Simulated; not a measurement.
# KMgF3 (Pm-3m): heat capacity C_V against temperature, fitted and tested on a withheld row

System: KMgF3 (Pm-3m), 1 K, 1 Mg and 3 F in the cell. Cell as run: a = 3.992, b = 3.992, c = 3.992 Å, angles 90.0, 90.0, 90.0°, 5 atoms. From the study “Lattice dynamics of KMgF3 (Pm-3m)”.

Method: DFT PBEsol, scalar-relativistic, plane waves, PAW; PAW set soft_1. Settings shared by all rows: cutoff 420 eV, 8×8×8 k-mesh, 4×4×4 q-mesh, fixed occupations, PAW set soft 1. Without the field, the optical modes at Γ span 142 to 461 cm⁻¹. With the macroscopic field of the longitudinal modes the top of the zone-centre spectrum lies at 552 cm⁻¹, against 461 cm⁻¹ without it. These are harmonic frequencies at zero temperature: anharmonic shifts, linewidths and thermal expansion are left out.

Harmonic thermodynamic functions per atom, from the density of states. Interpolated from a 4×4×4 q mesh.

Results; the value marked ? is withheld:

```tsv
temperature (K)	heat capacity C_V (J/mol-atom/K)
0	0.00
50	4.03
100	11.17
200	18.70
300	21.66
400	?
500	23.63
600	24.02
700	24.26
800	24.41
900	24.52
1000	24.60
```

Q: Choose a law, fit it, and give the withheld heat capacity C_V (temperature = 400 K).

**Law.** At high temperature the harmonic heat capacity approaches 3R as C_V = 3R (1 − Θ²/20T² + b/T⁴), a parabola in 1/T², with Θ the second-moment Debye temperature. Only rows above 0.85 × 3R are used. In symbols, C_V = c0 + c1 w + c2 w², w = 10⁴/T², with heat capacity C_V in J/mol-atom/K.

**Fit.** Least squares on 7 rows gives c0 = 24.9402, c1 = -34.4554 and c2 = 44.3923.

```tsv
temperature (K)	w	computed	fit	computed − fit
300	0.11111	21.66	21.660	0.000
500	0.04	23.63	23.633	-0.003
600	0.027778	24.02	24.017	0.003
700	0.020408	24.26	24.256	0.004
800	0.015625	24.41	24.413	-0.003
900	0.012346	24.52	24.522	-0.002
1000	0.01	24.60	24.600	0.000
```

The intercept, 24.94, stands against 3R = 24.94 J/(mol K). From the linear term, Θ = √(−20 × 10⁴ c1 / c0) = 526 K.

**Prediction.** At temperature = 400 K, w = 0.0625, so the law predicts 22.960 J/mol-atom/K. The computed value is 22.96 J/mol-atom/K, within one unit of its last digit of the prediction. The row lies between fitted rows, so this is an interpolation. The miss is of the size of the rounding of the printed values.

Cost of the run (DFPT phonons, PBEsol, KMgF3, 5 atoms, k-mesh 8×8×8, cutoff 420 eV, q-mesh 4×4×4): 12 min of wall time on 4 threads of Arm Neoverse V1, shared host.

[Logs are printed without paths, hosts, clocks, repeated set-up lines and the standing remarks that a program may print on its own settings, such as how far it seeks lower states.]

[Hosts, paths, dates, database ids (printed as entryN), source tags and the programs' standing remarks are cut or masked in the printed files.]
